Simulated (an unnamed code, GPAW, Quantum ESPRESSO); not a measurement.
# The (100) face of zinc-blende GaAs (slab Ga8As7): surface electronic structure, part 7 of 8

Wanted: the bands by layer, the work function or ionisation potential, and valence spectra of the (100) face of zinc-blende GaAs (slab Ga8As7).

unnamed code, Quantum ESPRESSO 7.5 and GPAW 26.7.0; DFT, PBE, plane-wave PAW, default files, scalar-relativistic (the session's first sound run).

So far, work function, upper face (eV): step 3 (relaxing the atoms, PBE) 4.71; step 4 (bands by layer, PBE) 4.72; step 7 (Quantum ESPRESSO: planar potential) 4.71.

## (10) GPAW, plane waves

This step: DFT, PBE, PAW datasets of GPAW, plane waves, scalar-relativistic (GPAW 26.7.0).

GPAW, with its own PAW datasets and plane waves, is a further check on the main run's cell.

Input file run.py:

```python
import json
import numpy as np
from ase import Atoms
from ase.parallel import paropen
from gpaw import GPAW, PW, FermiDirac, Mixer, MixerDif, setup_paths

atoms = Atoms(['Ga', 'As', 'Ga', 'As', 'Ga', 'As', 'Ga', 'As', 'Ga', 'As', 'Ga', 'As', 'Ga', 'As', 'Ga'],
              cell=[[3.99777, 0.0, 0.0], [-3.99777, 3.99777, 0.0], [0.0, 0.0, 32.78795]],
              scaled_positions=[[1.0, 1.0, 0.81344], [0.5, 1.0, 0.764165], [1.0, 0.5, 0.719898], [0.5, 0.5, 0.675268], [1.0, 1.0, 0.63093], [0.5, 1.0, 0.586216], [1.0, 0.5, 0.543108], [0.5, 0.5, 0.5], [1.0, 1.0, 0.456892], [0.5, 1.0, 0.413784], [1.0, 0.5, 0.36907], [0.5, 0.5, 0.324732], [1.0, 1.0, 0.280102], [0.5, 1.0, 0.235835], [1.0, 0.5, 0.18656]],
              pbc=(True, True, True))
params = dict(mode=PW(420),
              xc='PBE',
              kpts={'size': (14, 14, 1), 'gamma': True},
              occupations=FermiDirac(0.05),
              nbands=-20,
              maxiter=200,
              txt='gs.txt',
              mixer=Mixer(0.05, 8, 80))
atoms.calc = calc = GPAW(**params)
atoms.get_potential_energy()
ef = calc.get_fermi_level()
nk, ns = len(calc.get_ibz_k_points()), calc.get_number_of_spins()
out = dict(free=atoms.get_potential_energy(force_consistent=True), ef=ef, nel=calc.get_number_of_electrons(), cell=atoms.cell[:], frac=atoms.get_scaled_positions(wrap=False),
           eig=[[calc.get_eigenvalues(k, s) for k in range(nk)] for s in range(ns)], forces=atoms.get_forces(apply_constraint=False))
out['v'] = calc.get_electrostatic_potential().mean(axis=(0, 1))
out['site_potential'] = calc.get_atomic_electrostatic_potentials()
dos = calc.dos(shift_fermi_level=False)
e = ef + np.arange(-30, 12, 0.05)
out['e'], out['dos'] = e - ef, dos.raw_dos(e, width=0.15)
kpts = [[0.5, 0.0, 0.0], [0.45, 0.0, 0.0], [0.4, 0.0, 0.0], [0.35, 0.0, 0.0], ..., [0.416667, -0.416667, 0.0]]  # list cut here
bands = calc.fixed_density(kpts=kpts, symmetry='off', txt='bands.txt', convergence={'bands': -5})
out['band_e'] = [[bands.get_eigenvalues(k, s) for k in range(len(kpts))] for s in range(ns)]
bands.write('bands.gpw', mode='all')
with paropen('out.json', 'w') as f:
    json.dump(out, f, default=lambda a: a.tolist())
```

On the command line:

```bash
> OMP_NUM_THREADS=1 mpirun -n 4 gpaw python run.py > run.log
```

Numbers of over 12 decimals in the logs are rounded to 6 here.

What it wrote:

```text
__  _  _
 | _ |_)|_||  |
 |__||  | ||/\| - 26.7.0

units:  Angstrom and eV
cores:  4
OpenMP: True

Versions:

Paths:

Git-hashes:

OMP_NUM_THREADS: 1

Environment variables:
  GPAW_CPUPY:          False
  GPAW_DEBUG:          False
  GPAW_MPI_BACKEND:    cgpaw
  GPAW_MPI_OPTIONS:    None
  GPAW_NO_C_EXTENSION: False
  GPAW_NO_GPU_MPI:     False
  GPAW_TRACE:          False
  GPAW_USE_GPUS:       False

Input parameters:
  mode=PW(ecut=420.0),
  kpts=MonkhorstPack(size=(14, 14, 1), gamma=True),
  maxiter=200,
  mixer=Pulay(name='pulay', nmaxold=8, beta=0.05, weight=80, sigma=0.015, g_ss=None),
  nbands=-20,
  occupations=Occupations(name='fermi-dirac', width=0.05, fixmagmom=False),
  xc=XC(name='PBE')

Diagonalizing LCAO Hamiltonian
Converting LCAO to pw mode

              Ga

         As

                 Ga

            AsGa

         As

                 Ga

            AsGa

         As

                 Ga

            AsGa

         As

                 Ga

Atoms  # Å, Bohr magnetons
|    | symbol |         x |        y |         z |    initial magnetic moments |
|----|--------|-----------|----------|-----------|-----------------------------|
|  0 |     Ga |  0.000000 | 3.997770 | 26.671030 | ( 0.0000,  0.0000,  0.0000) |
|  1 |     As | -1.998885 | 3.997770 | 25.055404 | ( 0.0000,  0.0000,  0.0000) |
|  2 |     Ga |  1.998885 | 1.998885 | 23.603980 | ( 0.0000,  0.0000,  0.0000) |
|  3 |     As |  0.000000 | 1.998885 | 22.140653 | ( 0.0000,  0.0000,  0.0000) |
|  4 |     Ga |  0.000000 | 3.997770 | 20.686901 | ( 0.0000,  0.0000,  0.0000) |
|  5 |     As | -1.998885 | 3.997770 | 19.220821 | ( 0.0000,  0.0000,  0.0000) |
|  6 |     Ga |  1.998885 | 1.998885 | 17.807398 | ( 0.0000,  0.0000,  0.0000) |
|  7 |     As |  0.000000 | 1.998885 | 16.393975 | ( 0.0000,  0.0000,  0.0000) |
|  8 |     Ga |  0.000000 | 3.997770 | 14.980552 | ( 0.0000,  0.0000,  0.0000) |
|  9 |     As | -1.998885 | 3.997770 | 13.567129 | ( 0.0000,  0.0000,  0.0000) |
| 10 |     Ga |  1.998885 | 1.998885 | 12.101049 | ( 0.0000,  0.0000,  0.0000) |
| 11 |     As |  0.000000 | 1.998885 | 10.647297 | ( 0.0000,  0.0000,  0.0000) |
| 12 |     Ga |  0.000000 | 3.997770 |  9.183970 | ( 0.0000,  0.0000,  0.0000) |
| 13 |     As | -1.998885 | 3.997770 |  7.732546 | ( 0.0000,  0.0000,  0.0000) |
| 14 |     Ga |  1.998885 | 1.998885 |  6.116920 | ( 0.0000,  0.0000,  0.0000) |

Unit cell  # Å
| periodic |         x |        y |         z |   lengths |     angles |
|----------|-----------|----------|-----------|-----------|------------|
|      yes |  3.997770 | 0.000000 |  0.000000 |  3.997770 |  90.000000 |
|      yes | -3.997770 | 3.997770 |  0.000000 |  5.653701 |  90.000000 |
|      yes |  0.000000 | 0.000000 | 32.787950 | 32.787950 | 135.000000 |

Number of symmetries: 2
Symmetry operations  # r_c * U_cc + t_c -> r_c
|   | kind |            matrix            |
|---|------|------------------------------|
| 0 |  E   |  1, 0, 0,  0, 1, 0,  0, 0, 1 |
| 1 |  C2  | -1, 0, 0,  0,-1, 0,  0, 0, 1 |

BZ-sampling:
  Number of BZ points: 196
  Number of IBZ points: 100

  Monkhorst-Pack size: [14, 14, 1]
  Monkhorst-Pack shift: [0.035714, 0.035714, 0.0]

K-points  # in reciprocal-cell coordinates
|     |                                coordinates |     weight |
|-----|--------------------------------------------|------------|
|   0 | (  0.00000000,   0.00000000,   0.00000000) | 0.00510204 |
|   1 | (  0.00000000,   0.07142857,   0.00000000) | 0.01020408 |
|   2 | (  0.00000000,   0.14285714,   0.00000000) | 0.01020408 |
|   3 | (  0.00000000,   0.21428571,   0.00000000) | 0.01020408 |
|   4 | (  0.00000000,   0.28571429,   0.00000000) | 0.01020408 |
|   5 | (  0.00000000,   0.35714286,   0.00000000) | 0.01020408 |
|   6 | (  0.00000000,   0.42857143,   0.00000000) | 0.01020408 |
|   7 | (  0.00000000,   0.50000000,   0.00000000) | 0.00510204 |
|   8 | (  0.07142857,  -0.42857143,   0.00000000) | 0.01020408 |
|   9 | (  0.07142857,  -0.35714286,   0.00000000) | 0.01020408 |
| ... |                                            |            |
|  99 | (  0.50000000,   0.50000000,   0.00000000) | 0.00510204 |

Plane wave coefficients: 10311
Cutoff: 420.0 eV

Spin-components: 1 (collinear spins)
Bands:           49
Projectors:      75
Spin-degeneracy: 2
Datatype:        complex128

  Storage: CPU
  Wave functions: 804_462_400 bytes (201_115_600 per core)
  Projectors: 558_198_400 bytes (139_549_600 per core)

Parallelization:
  kpt:    4
  domain: 1
  band:   1

Density:
  Valence electrons: 59.0
  Components: 1
  Grid points: [ 20  27 160]
  Charge: 0.0  # |e|

Potential:
  Grid points: [ 20  27 160]

species:
  Ga:
    name:    Gallium
    Z:       31.0
    valence: 3
    core:    28
    charge:  0.0  # [|e|]
    file:    Ga.PBE.gz
    compensation charges:
      type: gauss
      rc: 0.37  # [Å]
      lmax: 2
    cutoffs:
      filter: 2.06  # [Å]
      core: 4.17  # [Å]
    projectors
    | kind |    occ | energy [eV] | rcut [Å] |
    |------|--------|-------------|----------|
    |   4s |  2.000 |      -8.945 |    1.164 |
    |   4p |  1.000 |      -2.580 |    1.164 |
    |    s |        |      18.266 |    1.164 |
    |    p |        |      24.631 |    1.164 |
    |    d |        |       0.000 |    1.164 |

    Using partial waves for Ga as LCAO basis

  As:
    name:    Arsenic
    Z:       33.0
    valence: 5
    core:    28
    charge:  0.0  # [|e|]
    file:    As.PBE.gz
    compensation charges:
      type: gauss
      rc: 0.33  # [Å]
      lmax: 2
    cutoffs:
      filter: 1.87  # [Å]
      core: 2.96  # [Å]
    projectors
    | kind |    occ | energy [eV] | rcut [Å] |
    |------|--------|-------------|----------|
    |   4s |  2.000 |     -14.487 |    1.058 |
    |   4p |  3.000 |      -5.196 |    1.058 |
    |    s |        |      12.725 |    1.058 |
    |    p |        |      22.016 |    1.058 |
    |    d |        |       0.000 |    1.058 |

    Using partial waves for As as LCAO basis

Reference energy: -853598.187433  # eV

eigensolver:
  PPCG
  Converge bands: occupied
  niter=2

density mixing:
  Pulay-Mixer
  Linear mixing parameters: 0.05
  Old densities: 8
  Fourier metric: weight=80, sigma=0.015

occupation numbers:
  Fermi-Dirac:
    width: 0.0500  # eV

poisson solver:
  ecut: 3360.0  # eV

xc functional:
  name: PBE with 2 nearest neighbor stencil

convergence criteria:
- Maximum [total energy] change in last 3 cyles: 0.0005 eV / valence electron
- Maximum integral of absolute [dens]ity change: 0.0001 electrons / valence electron
- Maximum integral of absolute [eigenst]ate change: 4e-08 eV^2 / valence electron
maximum number of iterations: 200

SCF iterations
|iter     |      energy | eigst |  dens |
|---------|-------------|-------|-------|
|iter:   1|  -58.723554 | -0.64 |       |
|iter:   2|  -58.585105 | -2.59 | -0.89 |
|iter:   3|  -58.063960 | -2.36 | -0.93 |
|iter:   4|  -57.992391 | -2.70 | -1.10 |
|iter:   5|  -57.986693 | -2.95 | -1.23 |
|iter:   6|  -57.966088c| -3.87 | -1.39 |
|iter:   7|  -57.952392 | -4.37 | -1.48 |
|iter:   8|  -57.959572c| -3.41 | -1.56 |
|iter:   9|  -57.945421c| -4.21 | -1.93 |
|iter:  10|  -57.938158c| -3.89 | -2.11 |
|iter:  11|  -57.937829c| -5.27 | -2.57 |
|iter:  12|  -57.937644c| -5.27 | -2.62 |
|iter:  13|  -57.937638c| -6.69 | -2.93 |
|iter:  14|  -57.937652c| -6.39 | -3.02 |
|iter:  15|  -57.937653c| -7.04 | -3.28 |
|iter:  16|  -57.937652c| -7.22 | -3.44 |
|iter:  17|  -57.937659c| -7.56c| -3.64 |
|iter:  18|  -57.937661c| -8.06c| -3.83 |
|iter:  19|  -57.937662c| -7.53c| -3.92 |
|iter:  20|  -57.937663c| -7.79c| -4.04c|

Converged in 20 steps
Energy contributions relative to reference atoms: (reference = -853598.187433)

Energy contributions:
  Kinetic:         167.125418
  Coulomb:        -149.556882
  Zero:              0.099749
  External:          0.000000
  Xc:              -75.574685
  Entropy:          -0.062524
  Spinorbit:         0.000000
  ----------------------------
  Free energy:     -57.968925
  Extrapolated:    -57.937663

dipole moment: (11.980864, -93.947314, -0.002202)  # |e|*Ang

Fermi level: 1.552
Eigenvalues  # (at kpt = [0.000, 0.000, 0.000])
| band index |      eig [eV] | occ [0-2] |
|------------|---------------|-----------|
|          0 |       -11.074 |     2.000 |
|        ... |               |           |
|         21 |         0.104 |     2.000 |
|         22 |         0.620 |     2.000 |
|         23 |         0.620 |     2.000 |
|         24 |         0.893 |     2.000 |
|         25 |         1.080 |     2.000 |
|         26 |         1.080 |     2.000 |
|         27 |         1.423 |     1.857 |
|         28 |         1.423 |     1.857 |
|         29 |         1.692 |     0.115 |
|         30 |         2.878 |     0.000 |
|         31 |         3.044 |     0.000 |
|         32 |         3.150 |     0.000 |
|         33 |         3.479 |     0.000 |
|         34 |         3.502 |     0.000 |
|         35 |         3.561 |     0.000 |
|         36 |         3.864 |     0.000 |
|        ... |               |           |
|         48 |         6.272 |     0.000 |

No gap
No difference between direct/indirect transitions

Forces  # eV/Ang
|       x |       y |        z |
|---------|---------|----------|
| 0.00000 | 0.00000 |  0.06298 |  # Ga   0
| 0.00000 | 0.00000 |  0.03196 |  # As   1
| 0.00000 | 0.00000 | -0.00606 |  # Ga   2
| 0.00000 | 0.00000 | -0.00034 |  # As   3
| 0.00000 | 0.00000 | -0.00001 |  # Ga   4
| 0.00000 | 0.00000 |  0.31417 |  # As   5
| 0.00000 | 0.00000 |  0.04378 |  # Ga   6
| 0.00000 | 0.00000 | -0.00012 |  # As   7
| 0.00000 | 0.00000 | -0.04377 |  # Ga   8
| 0.00000 | 0.00000 | -0.31429 |  # As   9
| 0.00000 | 0.00000 |  0.00007 |  # Ga  10
| 0.00000 | 0.00000 |  0.00035 |  # As  11
| 0.00000 | 0.00000 |  0.00615 |  # Ga  12
| 0.00000 | 0.00000 | -0.03177 |  # As  13
| 0.00000 | 0.00000 | -0.06264 |  # Ga  14

  Init:     7.148  # ╸
  Forces:   3.888  # ╸

Max RSS: 790.199  # MiB
```

Hardware: 4 MPI ranks of Arm Neoverse V2, shared host.

This step gave:

```
free energy               : -57.9689 eV
Fermi energy              : 1.552 eV
work function, upper face : 4.712 eV
work function, lower face : 4.712 eV
DOS at the Fermi level    : 7.322 states/eV/cell
```

A(k,E), total over k along the path and E. Zero: Fermi level.

Ten even steps from '_' (0.2 eV⁻¹) to '@' (9.7 eV⁻¹), each cell a mean:
```
--::--====**##----++::......::------------==++**--====......
--========++##**++==--::::::::--======------++**++++--::::::
======--::--++**++++==------::========++==--==++****====----
++==::..::..::++++====--::::::....::::::....::--++++==--::::
......::______::--....::::::..__......____..__..::::..::::::
::::::__________..____....____............______..____....__
....____....::::::::......::::....__..........::::::........
::::::::::::--==++======----::..::::::....::::--========----
________..--====++======++++==..________....============++++
______..====--========++******--..______::============++++**
____::++==--==++++====++----==**++==--==++++====++++======--
--==**++--==++++++++--::::::--**********++====++++++==::::::
@@%%++====++++------::..::::::--====++**==--====------..::::
##++========::....::--........::--======--::--::....::::....
..::------::........::..________::--::__..::::........::..__
______..::....____....::............____..::....____..::....
....::--::............::..__....::::....::::................
::::::::::............::::..::::--::::::::::..........::::::
..::----::::........::--==++====----====--::::........::--==
++++==::::::........::--------------====--::::......::::----
--::..______________________________________________________
____________________________________________________________
```
Columns: k along the path (Å⁻¹) from 0 to 4.44 (not evenly spaced); rows upwards: E (eV) from -7.7 to 3.60.

Peaks of A(k,E) at the labelled points: for each region the eleven nearest the zero at most, each over 6 % of that point's highest, and the highest may be left out; weight and spread sum the levels within three half widths or 0.3 eV, so near peaks share levels. Peaks of the spectral function, the first 40 of 141 rows:

```tsv
point	weight on	E (eV)	A (1/eV)	weight near the peak	rms spread of levels (eV)
(½,0)	total	-6.54	7.441	6	0.132
(½,0)	total	-5.24	3.576	2	0
(½,0)	total	-2.94	11.12	13	0.27
(½,0)	total	-0.26	3.6	2	0
(½,0)	total	0.54	3.676	2	0.012
(½,0)	total	1.86	6.287	5	0.22
(½,0)	total	2.56	5.178	4	0.177
(½,0)	total	3.22	3.088	4	0.33
(½,0)	total	3.6	3.88	3	0.188
(½,0)	top	-6.48	0.408	0.23	0.037
(½,0)	top	-5.24	1.571	0.971	0
(½,0)	top	-2.62	1.116	1.024	0.193
(½,0)	top	-0.26	1.469	0.856	0
(½,0)	top	0.54	1.543	0.906	0.012
(½,0)	top	1.86	0.421	0.342	0.254
(½,0)	top	2.56	0.605	0.466	0.174
(½,0)	top	3.22	0.45	0.48	0.301
(½,0)	top	3.6	0.428	0.385	0.199
(½,0)	middle	-6.8	2.605	1.725	0.075
(½,0)	middle	-3.28	3.028	3.208	0.239
(½,0)	middle	-2.9	2.366	3.337	0.259
(½,0)	middle	1.86	2.125	1.563	0.147
(½,0)	middle	2.56	0.752	0.43	0.16
(½,0)	middle	3.26	0.744	0.949	0.265
(½,0)	middle	3.6	1.089	0.858	0.184
Γ	total	-2.56	5.096	5	0.254
Γ	total	-2.18	5.794	7	0.294
Γ	total	-1.88	6.725	7	0.289
Γ	total	-1.46	5.266	7	0.388
Γ	total	-0.9	5.399	7	0.383
Γ	total	-0.5	5.978	7	0.309
Γ	total	-0.14	5.339	6	0.271
Γ	total	1.56	5.188	6	0.258
Γ	total	1.96	6.63	7	0.312
Γ	total	2.4	5.86	9	0.379
Γ	total	2.74	5.936	7	0.297
Γ	top	-5.64	0.405	0.215	0
Γ	top	-4.86	0.359	0.192	0
Γ	top	-3.92	0.311	0.163	0
Γ	top	-2.86	0.326	0.163	0.074
```

The planar mean, electrostatic potential oscillates, so the rows of the table below give means over windows of 1.43 Å about each position, cut where the curve ends. Its maxima inside the range that stand out by 2 % of the span (Å: eV): 6.9: -1.10, 8.5: -1.97, 9.8: -2.04, 11.4: -2.21, 12.8: -2.11, 14.3: -2.60, 15.7: -2.64, 17.1: -2.64, 18.4: -2.60, 20.0: -2.11, 21.4: -2.21, 23.0: -2.04, 24.3: -1.97, 25.9: -1.10. Its first 14 minima: 6.1: -5.94, 7.7: -8.29, 9.2: -5.90, 10.7: -8.72, 12.1: -6.10, 13.5: -8.77, 15.0: -6.23, 16.4: -8.96, 17.8: -6.23, 19.3: -8.77, 20.7: -6.10, 22.1: -8.72, 23.6: -5.90, 25.1: -8.29.

From the Fermi level. Planar mean, electrostatic potential against z; means over each step:

z (Å), planar mean, electrostatic potential (eV) and a bar from the least value:
```
     0.71       4.71 ##############################
     2.15       4.71 ##############################
     3.58       4.64 ##############################
     5.01       2.47 ########################
     6.44      -3.41 #######
     7.87      -5.05 ##
     9.30      -3.85 #####
    10.73      -5.40 #
    12.16      -4.00 #####
    13.59      -5.56 
    15.02      -4.27 ####
    16.45      -5.72 
    17.88      -4.27 ####
    19.31      -5.52 #
    20.74      -4.01 #####
    22.17      -5.40 #
    23.60      -3.84 #####
    25.03      -5.04 ##
    26.46      -3.42 #######
    27.89       2.92 #########################
    29.32       4.65 ##############################
    30.75       4.71 ##############################
    32.18       4.71 ##############################
```

The DOS has structure finer than the step of the table below, so its rows give means over 0.5 eV, whole bins alone (the curve runs from -13.9 to 3.2 eV). Peaks (eV: height): -10.50: 12.5, -6.40: 11.5, -4.70: 4.60, -2.10: 11.6, -0.10: 7.49, 0.60: 2.55, 2.60: 11.6.

The DOS by E, zero at the Fermi level; means over each step:

```tsv
E (eV)	DOS (states/eV/cell)
-13.5	0
-13.0	0.0184
-12.5	0.823
-12.0	2.49
-11.5	4.53
-11.0	8.19
-10.5	10.2
-10.0	1.77
-9.5	0.0114
-9.0	0
-8.5	0
-8.0	0
-7.5	0
-7.0	0.389
-6.5	8.41
-6.0	7.76
-5.5	4.57
-5.0	3.80
-4.5	3.13
-4.0	2.58
-3.5	6.57
-3.0	8.57
-2.5	10.7
-2.0	10.4
-1.5	8.73
-1.0	5.63
-0.5	5.22
0.0	5.50
0.5	1.73
1.0	1.51
1.5	2.87
2.0	6.95
2.5	10.4
```

Levels are drawn here with a half width of 0.2 eV, so heights of A(k,E) don't compare between steps with other widths.

(Continued in part 8 of 8.)

[Logs are printed without paths, hosts, clocks, repeated set-up lines and the standing remarks that a program may print on its own settings, such as how far it seeks lower states.]

[Hosts, paths, dates, database ids (printed as entryN), source tags and the programs' standing remarks are cut or masked in the printed files.]

[Maps of the electrostatic potential energy from the unnamed code leave out the sawtooth potential of an applied field or a dipole correction, so their vacuum need not be flat; work functions include it.]
